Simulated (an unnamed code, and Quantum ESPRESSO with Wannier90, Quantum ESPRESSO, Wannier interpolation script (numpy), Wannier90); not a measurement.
**BaHg in the unnamed code and in Quantum ESPRESSO with Wannier90**

The same cell of BaHg goes through two programs. Which numbers are robust?

Program: unnamed code, and Quantum ESPRESSO with Wannier90. Level of theory: PBEsol, plane waves, spinors with spin–orbit coupling; Wannier interpolation. Results are calculated unless marked as measured.

## Step 1: Starting point

Symmetry: Pm-3m, No. 221, cubic system. The conventional cell has a = 4.179 Å, b = 4.179 Å, c = 4.179 Å, α = 90.00°, β = 90.00°, γ = 90.00°. Ba has 8 Hg at 3.62 Å nearest. Nearest to Hg lie 8 Ba at 3.62 Å. Farther neighbours are not listed.

The cell is taken from the Materials Project. The cell comes from a database of computed structures and need not be a phase that has been made.

## Step 2: The state with spin–orbit coupling, the unnamed code

A spin Hall current needs spin–orbit coupling here, so the states are spinors from the start. The run fixes the density and the energy scale for the windows of the Wannier step. A path through the zone is solved too, as a test for the model.

input.yaml

```yaml
crystal:
  lattice:
    - [4.17876004, 0.0, 0.0]
    - [0.0, 4.17876004, 0.0]
    - [0.0, 0.0, 4.17876004]
  atoms:
    - { symbol: Ba, position: [0.0, 0.0, 0.0] }
    - { symbol: Hg, position: [0.5, 0.5, 0.5] }
kpoints:
  mp_grid: { grid: [5, 5, 5] }
  band_path:
    path:
      - [0.0, 0.0, 0.0]
      - [0.0, 0.5, 0.0]
      - [0.5, 0.5, 0.0]
      - [0.0, 0.0, 0.0]
      - [0.5, 0.5, 0.5]
      - [0.0, 0.5, 0.0]
    npoints: 15
scf:
  occupations: { method: fermi_dirac, width: 0.05 }
  n_extra_bands: 24
  max_iter: 120
  mixing: { algorithm: anderson, beta: 0.5 }
hamiltonian:
  xc: pbesol
magnetization:
  noncollinear: true
  spin_orbit: true
output:
  write_bands: true
  eigenvalues: true
checkpoint:
  write: ck
```

Command:

```
> dft run input.yaml --threads 2 --pin off --max-ram 6144MiB --backend cpu --events-out ev --progress --plain --runs-dir out
```

Numbers of over 12 decimals in the logs are rounded to 6 here.

The log of the run:

```text
scf.n_extra_bands = 24 over 30 filled bands (N_el = 30.0): the run solves 54 bands
Engine: dft, aarch64-unknown-linux-gnu
Pseudopotentials: kind: paw_fr
Pseudopotential: Ba, paw_fr, valence charge 10, recommended cutoff 420 eV (normal), Ba.paw#standard-fr
Pseudopotential: Hg, paw_fr, valence charge 20, recommended cutoff 420 eV (normal), Hg.paw#standard-fr
Functional definition: PBEsol
[...]
k-point 0: bands = [... 26 lower, 3.8835, 3.8835, 10.8161, 10.8161, 10.8161, 10.8161, 12.6580, 12.6580, ... 20 higher]
  k-point 1: bands = [... 26 lower, 4.3558, 4.3558, 10.2870, 10.2870, 10.8581, 10.8581, 12.1631, 12.1631, ... 20 higher]
  k-point 2: bands = [... 26 lower, 5.4513, 5.4513, 8.4148, 8.4148, 10.9338, 10.9338, 11.4476, 11.4476, ... 20 higher]
  k-point 9: bands = [... 26 lower, 6.3483, 6.3483, 8.8402, 8.8402, 9.2713, 9.2713, 10.1046, 10.1046, ... 20 higher]
[key lines of the parts left out:]
SCF converged after 11 iterations
Magnetization: |M| = 0.0000 μB,  M = (+0.0000, +0.0000, +0.0000) μB
Free energy (F): -19576.301732 eV
Fermi energy:    10.010552 eV
```

Wall time 31 s (2 threads of Arm Neoverse V1, shared host); peak memory 0.6 GiB; 62 s of CPU time.

This step gave:

- Fermi energy: 10.01 eV

The run, held to time reversal, converged; its Fermi energy lies at 10.01 eV on this program's zero.

## Step 3: Overlaps and projections

The dense sums are done on a tight-binding model made from this coarse mesh. The frozen window covers the Fermi energy, where the model has to be best; the outer window reaches high to give the trial orbitals states to project on.

Trial orbitals: Ba 6s, Ba 6p, Ba 5d, Hg 6s, Hg 6p and Hg 5d (36 spinor functions). The windows are counted from the Fermi energy of the run before: outer to 23.0 eV above it, frozen to 3.0 eV.

input.yaml, the sections that differ from step 2:

```yaml
kpoints:
  mp_grid: { grid: [5, 5, 5] }
checkpoint:
  read: ck
output:
  wannier:
    kmesh: [4, 4, 4]
    projections:
      - { species: Ba, l: s, shell: 6 }
      - { species: Ba, l: p, shell: 6 }
      - { species: Ba, l: d, shell: 5 }
      - { species: Hg, l: s, shell: 6 }
      - { species: Hg, l: p, shell: 6 }
      - { species: Hg, l: d, shell: 5 }
    seedname: w
    disentanglement: { window: [1.73, 33.01], frozen_window: [1.73, 13.01] }
# crystal, scf, hamiltonian, magnetization: as in step 2
```

The log of the run:

```text
Ba: the file doesn't list 5d, so it is added from the neutral free atom; the dataset's partial waves leave at most 2.6e-5 of an orbital's norm unspanned inside its sphere
Ba: the file doesn't list 6p, so it is added from the neutral free atom; the dataset's partial waves leave at most 7.6e-5 of an orbital's norm unspanned inside its sphere
[...]
k-point 0: bands = [... 26 lower, 3.8835, 3.8835, 10.8161, 10.8161, 10.8161, 10.8161, 12.6580, 12.6580, ... 20 higher]
  k-point 1: bands = [... 26 lower, 4.3558, 4.3558, 10.2870, 10.2870, 10.8581, 10.8581, 12.1631, 12.1631, ... 20 higher]
  k-point 2: bands = [... 26 lower, 5.4512, 5.4512, 8.4148, 8.4148, 10.9338, 10.9338, 11.4476, 11.4476, ... 20 higher]
  k-point 9: bands = [... 26 lower, 6.3483, 6.3483, 8.8402, 8.8402, 9.2713, 9.2713, 10.1046, 10.1046, ... 20 higher]
[key lines of the parts left out:]
SCF converged after 2 iterations
Magnetization: |M| = 0.0000 μB,  M = (+0.0000, +0.0000, +0.0000) μB
Free energy (F): -19576.301732 eV
Fermi energy:    10.010544 eV
```

Wall time 53 s (2 threads); peak memory 0.9 GiB.

The run warns that some states missed the solver's threshold; the test on the path below shows whether that reached the model.

The run wrote the overlaps, projections and energies for the next step.

## Step 4: Interpolation on dense meshes

Now the model is summed over the zone. Several meshes show the convergence; the finer ones use the symmetry of the state to skip equivalent points.

A script picks the subspace from the projections, lowers the spread by a short descent, and takes spin and orbital operators from the orthonormalised projections. Pairs of states closer than 0.02 eV are damped in the spin and orbital sums (the key broadening serves the optics alone). Meshes are rounded to multiples of the Wannier mesh, and the results are averaged over the point group, which imposes its zeros and equalities. The tops of the windows are set anew from the energies on the Wannier mesh. 

berry.in

```
seed = w
model = projections
fermi_energy = 10.01055
temperature = 300
threads = 2
electrons = 14
meshes = 24 24 24  52 52 52  76 76 76
reduce_mesh = true
outer_window = 1.73 31.08
frozen_window = 1.73 13.01
subspace_iterations = 15
spread_steps = 150
start = atomic
broadening = 0.05
bands_file = bands.tsv
path = 0 0 0  0 0.5 0  0.5 0.5 0  0 0 0  0.5 0.5 0.5  0 0.5 0
check_window = 1.5
```

Command:

```
> python berry.py berry.in
```

The log of the run:

```text
Wannier interpolation of Berry-phase quantities

 bands 96, functions 36, k-points 64 (4 4 4), neighbours 6
 states in the outer window: 70 to 76; frozen: 18 to 22
 subspace: Omega_I = 56.3200 A^2 after 15 iterations; least singular value of the projections 5.39e-02; spread descent 39 steps; share on the trial orbitals 0.9876
 total spread 87.6020 A^2
   n      centre (A)                     spread (A^2)
   1    0.0000    0.0000    0.0000     3.3076
   2    0.0000    0.0000    0.0000     3.3076
   3    0.0000    0.0000    0.0000     4.5393
   4    0.0000    0.0000    0.0000     4.5393
   5    0.0000    0.0000    0.0000     4.5394
   6    0.0001    0.0000    0.0000     4.5394
[...]
sums are averaged over 96 operations of the point group (48 with time reversal)
 Fermi level of the model for 14 electrons at 300 K: 9.9129 eV (-98 meV from the typed one)

 bands on the path within 1.5 eV of the Fermi level: miss against the run's own, r.m.s. 32.4 meV, largest 110 meV (696 levels)
 model ready after 11 s

 anomalous Hall conductivity at the Fermi level (S/cm)
   mesh            T = 0: yz          zx          xy    |  T: yz          zx          xy       seconds   points summed
   24   24   24          0.0         0.0         0.0  |         0.0         0.0         0.0      19.8     13824
   52   52   52          0.0         0.0         0.0  |         0.0         0.0         0.0       8.1      5376
   76   76   76          0.0         0.0         0.0  |         0.0         0.0         0.0      20.4     14080
 mesh 24 24 24: spin Hall z:xy x:yz y:zx      63.0      63.0      63.0; orbital    1347.7    1347.7    1347.7; Nernst   0.000   0.000   0.000
 mesh 52 52 52: spin Hall z:xy x:yz y:zx      63.3      63.3      63.3; orbital    1348.2    1348.2    1348.2; Nernst   0.000   0.000   0.000
 mesh 76 76 76: spin Hall z:xy x:yz y:zx      63.2      63.2      63.2; orbital    1347.7    1347.7    1347.7; Nernst   0.000   0.000   0.000
 largest part removed by the averaging on the shifted mesh 24 24 24 (noise of model and mesh): ahc 0, shc 2, ohc 3

 at the Fermi level, T = 300 K: states below 13.999, density of states 1.346 /eV a cell
[...]
plasma energies xx yy zz (eV):    4.298    4.298    4.298
[...]
spin Hall conductivity ((hbar/e) S/cm); rows current, columns field
   x         0.0        0.0        0.0
             0.0        0.0       63.2
             0.0      -63.2        0.0
   y         0.0        0.0      -63.2
             0.0        0.0        0.0
            63.2        0.0        0.0
   z         0.0       63.2        0.0
           -63.2        0.0        0.0
             0.0        0.0        0.0
 orbital (atom-centred) Hall conductivity ((hbar/e) S/cm); rows current, columns field
   x         0.0        0.0        0.0
             0.0        0.0     1347.7
             0.0    -1347.7        0.0
   y         0.0        0.0    -1347.7
             0.0        0.0        0.0
          1347.7        0.0        0.0
   z         0.0     1347.7        0.0
         -1347.7        0.0        0.0
             0.0        0.0        0.0
[...]
done after 60 s
```

Wall time 60 s (2 threads); peak memory 0.33 GiB; 1.9 min of CPU time.

Counting electrons on the dense mesh moves the Fermi energy by -98 meV from the typed one; the mesh and smearing of the self-consistent run and the miss of the model all enter. All sums of the script use the moved value.

The model follows the run's bands within 1.5 eV of the Fermi energy to 32 meV r.m.s. and 110 meV at worst, inside the 50 and 400 meV that were set as limits.

On the meshes from coarse to fine the spin Hall component z:xy at 300 K reads 63, 63 and 63 (hbar/e) S/cm. The last step changes it by under 1 %, so at the Fermi energy the sum has settled for this model.

T = 300 K, mesh [76, 76, 76]. Spin Hall conductivity, z:xy = x:yz = y:zx against shift of the Fermi energy, zero at the neutral filling:

| shift of the Fermi energy (eV) | spin Hall conductivity, z:xy = x:yz = y:zx ((hbar/e) S/cm) |
| --- | --- |
| -1.50 | -1.1 |
| -1.40 | 6.4 |
| -1.30 | 19.9 |
| -1.20 | 35.3 |
| -1.10 | 48.6 |
| -1.00 | 53.4 |
| -0.90 | 23.9 |
| -0.80 | 0.9 |
| -0.65 | -14.9 |
| -0.55 | -17.5 |
| -0.45 | -12.5 |
| -0.35 | 2.6 |
| -0.25 | 20.2 |
| -0.15 | 37.2 |
| -0.05 | 54.4 |
| 0.00 | 63.2 |
| 0.05 | 71.9 |
| 0.15 | 90.5 |
| 0.25 | 112 |
| 0.35 | 142 |
| 0.45 | 189 |
| 0.55 | 245 |
| 0.65 | 299 |
| 0.80 | 234 |
| 0.90 | -3.7 |
| 1.00 | -48 |
| 1.10 | -20 |
| 1.20 | -1.5 |
| 1.30 | 15 |
| 1.40 | 19.9 |
| 1.50 | -39.8 |

## Step 5: The state with spin–orbit coupling, Quantum ESPRESSO

The second program starts from the same cell.

scf.in

```
&control
  calculation = 'scf', prefix = 'w', outdir = './tmp', pseudo_dir = './pseudo'
/
&system
  ibrav = 0, nat = 2, ntyp = 2
  ecutwfc = 45
  occupations = 'smearing', smearing = 'fd', degauss = 0.003675
  nbnd = 55
  noncolin = .true., lspinorb = .true.
/
&electrons
  conv_thr = 1e-09, mixing_beta = 0.4, mixing_mode = 'TF', electron_maxstep = 100
/
CELL_PARAMETERS angstrom
 4.17876004 0.00000000 0.00000000
 0.00000000 4.17876004 0.00000000
 0.00000000 0.00000000 4.17876004
ATOMIC_SPECIES
 Ba 1.0 Ba.upf
 Hg 1.0 Hg.upf
ATOMIC_POSITIONS crystal
 Ba 0.00000000 0.00000000 0.00000000
 Hg 0.50000000 0.50000000 0.50000000
K_POINTS automatic
 5 5 5 0 0 0
```

Command:

```
> OMP_NUM_THREADS=1 mpirun -n 2 pw.x -nk 2 -in scf.in > scf.out
```

The log of the run:

```text
[excerpt: banner, timings and solver notes left out]
Program PWSCF v.7.5 starts
     bravais-lattice index     =            0
     lattice parameter (alat)  =       7.8967  a.u.
     unit-cell volume          =     492.4236 (a.u.)^3
     number of atoms/cell      =            2
     number of atomic types    =            2
     number of electrons       =        30.00
     number of Kohn-Sham states=           55
[...]
Called by electrons:
     Called by c_bands:
     Called by *egterg:
     Called by h_psi:
     General routines
     Parallel routines
=------------------------------------------------------------------------------=
   JOB DONE.
=------------------------------------------------------------------------------=
=------------------------------------------------------------------------------=
   JOB DONE.
=------------------------------------------------------------------------------=
[key lines of the parts left out:]
!    total energy              =    -389.86194034 Ry
the Fermi energy is    10.0692 ev
convergence has been achieved in  10 iterations
```

This step gave:

| Property | Result |
| --- | --- |
| Fermi energy | 10.07 eV |

The run, held to time reversal, converged; its Fermi energy lies at 10.07 eV on this program's zero.

## Step 6: Non-self-consistent run

This interface needs every point of a uniform mesh, without symmetry, and many empty states for the outer window.

nscf.in

```
&control
  calculation = 'nscf', prefix = 'w', outdir = './tmp', pseudo_dir = './pseudo', verbosity = 'low'
/
&system
  ibrav = 0, nat = 2, ntyp = 2
  ecutwfc = 45
  occupations = 'smearing', smearing = 'fd', degauss = 0.003675
  nbnd = 90
  noncolin = .true., lspinorb = .true.
  nosym = .true., noinv = .true.
/
&electrons
  conv_thr = 1e-09, mixing_beta = 0.4, mixing_mode = 'TF', electron_maxstep = 100, diago_full_acc = .true.
/
CELL_PARAMETERS angstrom
 4.17876004 0.00000000 0.00000000
 0.00000000 4.17876004 0.00000000
 0.00000000 0.00000000 4.17876004
ATOMIC_SPECIES
 Ba 1.0 Ba.upf
 Hg 1.0 Hg.upf
ATOMIC_POSITIONS crystal
 Ba 0.00000000 0.00000000 0.00000000
 Hg 0.50000000 0.50000000 0.50000000
K_POINTS crystal
64
 0.0000000000 0.0000000000 0.0000000000 0.01562500
 0.0000000000 0.0000000000 0.2500000000 0.01562500
 0.0000000000 0.0000000000 0.5000000000 0.01562500
 ... (the rest of the uniform mesh)
```

Command:

```
> OMP_NUM_THREADS=1 mpirun -n 2 pw.x -nk 2 -in nscf.in > nscf.out
```

The log of the run:

```text
[excerpt: banner, timings and solver notes left out]
[banner, memory and clock lines left out]
     bravais-lattice index     =            0
     lattice parameter (alat)  =       7.8967  a.u.
     unit-cell volume          =     492.4236 (a.u.)^3
     number of atoms/cell      =            2
     number of atomic types    =            2
     number of electrons       =        30.00
     number of Kohn-Sham states=           90
     kinetic-energy cutoff     =      45.0000  Ry
     charge density cutoff     =     180.0000  Ry
[...]
22.6683  22.6683  24.8650  24.8650  25.2725  25.2725  25.7789  25.7789
    26.3615  26.3615  27.3383  27.3383  27.3887  27.3887  28.0868  28.0868
    29.9952  29.9952  30.0141  30.0141  31.8198  31.8198  31.9690  31.9690
    32.7395  32.7395  33.5010  33.5010  34.1152  34.1152  34.4040  34.4040
    35.3049  35.3049
     the Fermi energy is     9.9825 ev
     (compare with:    10.0692 eV, computed in scf)
     XML data file, pseudopotentials, collected wavefunctions
```

## Step 7: The interface to Wannier90

Overlaps between neighbouring points give spreads and the position operator; the spin matrices serve the spin current.

pw2wan.in

```
&inputpp
  outdir = './tmp', prefix = 'w', seedname = 'w'
  write_mmn = .true., write_amn = .true., write_spn = .true., spn_formatted = .true.
/
```

Command:

```
> OMP_NUM_THREADS=1 mpirun -n 2 pw2wannier90.x -in pw2wan.in > pw2wannier90.out
```

The log of the run:

```text
[excerpt: banner, timings and solver notes left out]
[banner, memory and clock lines left out]
     Reading nscf_save data
     ./tmp/w.save/
     IMPORTANT: XC functional enforced from input :
     Exchange-correlation= PBESOL
                           (   1   4  10   8   0   0   0)
     Any further DFT definition will be discarded
     Please, verify this is what you really want
     Reading collected, re-writing distributed wavefunctions
      Spin CASE ( non-collinear )
  Wannier mode is: standalone
  -----------------
  *** Reading nnkp
  -----------------
[...]
0.000000    0.000000    0.000000  1  1  1    1.000000
[... cut ...]
  *** Compute  A projections
  Number of local k points =       64
  AMN calculated
  ---------------
  *** Compute  M
  ---------------
  Number of local k points =       64
  MMN calculated
  ------------------
  *** Compute  Spin
  ------------------
  Number of local k points =       64
  SPIN calculated
  *** Orbital terms are not computed
  *** SHC terms are not computed
  ----------------
  *** Write bands
  ----------------
  *** Plot info is not printed
  *** Parity info is not printed
  ------------
  *** Stop pp
  ------------
     Internal routines:
     Internal routines:
```

## Step 8: Wannier90

The subspace is chosen for smoothness across the zone with the frozen states kept; with no localisation steps the functions are the projections of the trial orbitals on that subspace.

w.win

```
num_wann = 36
num_bands = 74
exclude_bands = 1-16
dis_win_max = 33.8
dis_froz_max = 13.07
dis_num_iter = 100
dis_conv_tol = 1e-7
dis_mix_ratio = 0.8
num_iter = 0
conv_tol = 1e-6
conv_window = 4
num_print_cycles = 50
guiding_centres = true
spinors = true
spn_formatted = true
write_u_matrices = true
begin projections
f=0.000000,0.000000,0.000000:s;p;d
f=0.500000,0.500000,0.500000:s;p;d
end projections
begin unit_cell_cart
ang
 4.17876004 0.00000000 0.00000000
 0.00000000 4.17876004 0.00000000
 0.00000000 0.00000000 4.17876004
end unit_cell_cart
begin atoms_frac
Ba 0.00000000 0.00000000 0.00000000
Hg 0.50000000 0.50000000 0.50000000
end atoms_frac
mp_grid = 4 4 4
begin kpoints
 0.0000000000 0.0000000000 0.0000000000
 0.0000000000 0.0000000000 0.2500000000
 0.0000000000 0.0000000000 0.5000000000
 ... (the rest of the uniform mesh)
end kpoints
```

Command:

```
> OMP_NUM_THREADS=1 mpirun -n 2 wannier90.x w > wannier90.out
```

The log of the run:

```text
[excerpt: banners, tables of k-points and intermediate centres left out]
                                    SYSTEM
                                    ------
                              Lattice Vectors (Ang)
                    a_1     4.178760   0.000000   0.000000
                    a_2     0.000000   4.178760   0.000000
                    a_3     0.000000   0.000000   4.178760
                   Unit Cell Volume:      72.96966  (Ang^3)
                        Reciprocal-Space Vectors (Ang^-1)
                    b_1     1.503600   0.000000   0.000000
[...]
 All done: wannier90 exiting
```

Wannier90's subspace iteration was stopped at its cap, which is common practice; the check of the interpolation is the first test of the model.

Numbers from this step:

```yaml
gauge_invariant_spread: 52.24 Å²
diagonal_spread: 0.02149 Å²
off_diagonal_spread: 36.99 Å²
total_spread: 89.25 Å²
```

Interpolated by postw90 (geninterp) along a path through the zone, the model misses the run's bands near the Fermi energy by 20 meV r.m.s. (85 meV at most).

[end of part 1 of 2]

[Logs and program files are shortened in this print: banners, set-up blocks, solver, clock and traceback lines can be left out without a mark of their own.]

[Logs are printed without paths, hosts, clocks, repeated set-up lines and the standing remarks that a program may print on its own settings, such as how far it seeks lower states.]

[Hosts, paths, dates, database ids (printed as entryN), source tags and the programs' standing remarks are cut or masked in the printed files.]

[Where a cell is said to come from a database of computed structures, the database is the Materials Project.]

[Lattice constants of own cells that a recipe calls measured were typed without a cited source.]
